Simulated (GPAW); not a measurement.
# A GW chain in GPAW: MgTe (P6_3mc)

Aim: the G0W0 gap of MgTe (P6_3mc) on PBE, step by step.

Program: GPAW 26.7.0. Level of theory: PBE and many-body steps on it, plane waves. Results are calculated unless marked as measured.

Most raw output is cut from this account.

### 1. The structure

Symmetry: P6_3mc, No. 186, hexagonal system. Conventional cell: a = 4.520 Å, b = 4.520 Å, c = 7.330 Å, α = 90.00°, β = 90.00°, γ = 120.00°. Mg has 4 Te at 2.74 to 2.82 Å nearest. Te has 4 Mg at 2.74 to 2.82 Å nearest. Farther neighbours and most contacts between anions are not listed.

The cell and positions come from the Crystallography Open Database and are kept as given unless a step says otherwise. Spin-orbit coupling is left out unless a step names it.

### 2. Ground state

This step: GPAW 26.7.0; DFT, PBE, plane waves, PAW.

The ground-state density comes first.

Contents of run.py:

```python
import json
import numpy as np
from gpaw.mpi import world
from ase import Atoms
from gpaw import GPAW, PW, FermiDirac

atoms = Atoms(['Mg', 'Mg', 'Te', 'Te'],
    cell=[[4.5200000000, 0.0000000000, 0.0000000000],
      [-2.2600000000, 3.9144348251, 0.0000000000],
      [0.0000000000, 0.0000000000, 7.3300000000]],
    scaled_positions=[[0.3333333333, 0.6666666667, 0.0000000000],
      [0.6666666667, 0.3333333333, 0.5000000000],
      [0.3333333333, 0.6666666667, 0.3850000000],
      [0.6666666667, 0.3333333333, 0.8850000000]],
    pbc=(True, True, True))
calc = GPAW(mode=PW(450),
    xc='PBE',
    kpts={'size': (6, 6, 4), 'gamma': True},
    occupations=FermiDirac(0.001),
    nbands=-8,
    convergence={'density': 1e-6, 'bands': -3},
    maxiter=100,
    txt='gs.txt')
atoms.calc = calc
res = {'energy': atoms.get_potential_energy()}
kpts = calc.get_ibz_k_points()
res['kpts'] = kpts
res['eigenvalues'] = [calc.get_eigenvalues(kpt=k) for k in range(len(kpts))]
res['n_electrons'] = calc.get_number_of_electrons()
calc.write('gs.gpw')

if world.rank == 0:
    with open('result.json', 'w') as f:
        json.dump(res, f, default=lambda x: x.tolist())
```

Command:

```
$ mpirun -n 4 gpaw python run.py
```

Run time: 8.3 s. Hardware: 4 MPI ranks of Arm Neoverse V2, shared host; peak memory 0.73 GiB.

This step gave:

```yaml
total_energy: -13.05 eV
gap: 2.573 eV
k_of_the_valence_top: 0, 0, 0
k_of_the_conduction_bottom: 0, 0, 0
least_direct_gap: 2.573 eV
```

The gap is direct, at Γ.

### 3. Empty states on the mesh, 3×3×2 mesh, 84 bands

The sums over transitions need many empty states on a uniform mesh; this step solves for them.

Contents of run.py:

```python
import json
import numpy as np
from gpaw.mpi import world
from gpaw import GPAW

calc = GPAW('gs.gpw').fixed_density(kpts={'size': (3, 3, 2), 'gamma': True},
    nbands=98,
    convergence={'bands': 84},
    txt='nscf.txt')
calc.write('full.gpw', mode='all')
res = {}
kpts = calc.get_ibz_k_points()
res['kpts'] = kpts
res['eigenvalues'] = [calc.get_eigenvalues(kpt=k) for k in range(len(kpts))]
res['n_electrons'] = calc.get_number_of_electrons()

if world.rank == 0:
    with open('result.json', 'w') as f:
        json.dump(res, f, default=lambda x: x.tolist())
```

Command:

```
$ mpirun -n 4 gpaw python run.py
```

Run time: 12 s. Hardware: 4 MPI ranks; peak memory 0.71 GiB.

Numbers from this step:

```yaml
gap: 2.573 eV
k_of_the_valence_top: 0, 0, 0
k_of_the_conduction_bottom: 0, 0, 0
least_direct_gap: 2.573 eV
k_points_computed: 6
lowest_point_of_the_top_converged_band_above_the_valence_top: 32.42 eV
```

On this mesh the gap is 2.573 eV.

### 4. Screening and self-energy, 3×3×2 mesh, 74 bands, screening to 40 eV

G0W0 replaces the xc potential by the self-energy, built once from these orbitals. Only a window of levels is corrected, while the sums run over the empty bands that the input names.

This step: G0W0 on PBE, plane waves, PAW.

Contents of run.py:

```python
import json
import numpy as np
from gpaw.mpi import world
from gpaw.response.g0w0 import G0W0

gw = G0W0('full.gpw',
    filename='gw',
    kpts=[0],
    bands=(14, 18),
    ecut=40,
    nbands=74,
    integrate_gamma='WS',
    ppa=True)
gw.calculate()
res = {mode: {k: v for k, v in r.items() if k != 'sigma_eskwn'}
       for mode, r in gw.all_results.items()}

if world.rank == 0:
    with open('result.json', 'w') as f:
        json.dump(res, f, default=lambda x: x.tolist())
```

Command:

```
$ mpirun -n 4 gpaw python run.py
```

Elapsed: 8.7 s, on 4 MPI ranks; peak memory 1 GiB.

Numbers from this step:

* G0W0 gap on the points computed: 3.508 eV
* least direct G0W0 gap on the computed points: 3.508 eV
* Z at the valence top: 0.7974
* Z at the conduction bottom: 0.8127
* starting gap on the mesh: 2.573 eV
* k of the valence top: 0, 0, 0
* k of the conduction bottom: 0, 0, 0

The gap on the mesh goes from 2.57 eV to 3.51 eV, a correction of +0.94 eV.

Limits: finite bands, cutoff and mesh; no spin-orbit coupling; coarse k mesh. v1 is the top filled band, c1 the lowest empty one. Levels before and after the correction, in eV, zero at the valence-band top of each column:

|  | conduction bottom | valence top |
| --- | --- | --- |
| Kohn-Sham | 2.57 | 0.00 |
| G0W0 | 3.51 | 0.00 |

|  | level | energy (eV) |
| --- | --- | --- |
| Kohn-Sham | Γ v2 | -0.152 |
| Kohn-Sham | Γ v1 | 0.000 |
| Kohn-Sham | Γ c1 | 2.573 |
| Kohn-Sham | Γ c2 | 2.919 |
| G0W0 | Γ v2 | -0.203 |
| G0W0 | Γ v1 | 0.000 |
| G0W0 | Γ c1 | 3.508 |
| G0W0 | Γ c2 | 3.805 |

### 5. Where the time went

Times are wall times on 4 MPI ranks of Arm Neoverse V2, shared host, good to a factor of about two.

| step | time | share | memory (GiB) |
| --- | --- | --- | --- |
| ground state | 8.3 s | 29 % | 0.73 |
| empty states on the mesh | 12 s | 41 % | 0.71 |
| screening and self-energy | 8.7 s | 31 % | 1.0 |

### 6. Results

```json
{
  "PBE gap": "2.57 eV, direct",
  "G0W0 gap on the mesh": "3.51 eV",
  "GW settings": "3×3×2 mesh, 74 bands, screening to 40 eV, Godby-Needs plasmon pole",
  "known limits": "not at the basis limit; no spin-orbit coupling; coarse k mesh"
}
```

In words: G0W0 moves the gap on the mesh from 2.57 eV to 3.51 eV (+0.94 eV), with Z of 0.80 and 0.81 at the edges. Only 1 of the mesh's irreducible points was corrected, so a valley elsewhere could overtake. Bands and cutoff are finite, so the gap is not at the basis limit. The miss can reach some tenths of an eV and take either sign; the mesh is an error of its own. These stock PAW sets were not made for GW; the filled d or f shell of Te lies in the frozen core, which bears on start and correction. In the G0W0 run levels were corrected at 1 k point alone, so a gap called «on the mesh» is the least over those, and an edge elsewhere would be missed. The 3×3×2 mesh is coarse for this cell, which bears on the long-range parts of exchange and screening. The many-body steps are scalar-relativistic: spin-orbit coupling is not in them.

[Paths, hosts, dates, memory and timing lines, banners, echoed tables and standing remarks are left out of the program output.]

[Logs are printed without paths, hosts, clocks, repeated set-up lines and the standing remarks that a program may print on its own settings, such as how far it seeks lower states.]

[Runs of the session that timed out or met a known fault of the program may be left out.]

[Hosts, paths, dates, database ids (printed as entryN), source tags and the programs' standing remarks are cut or masked in the printed files.]
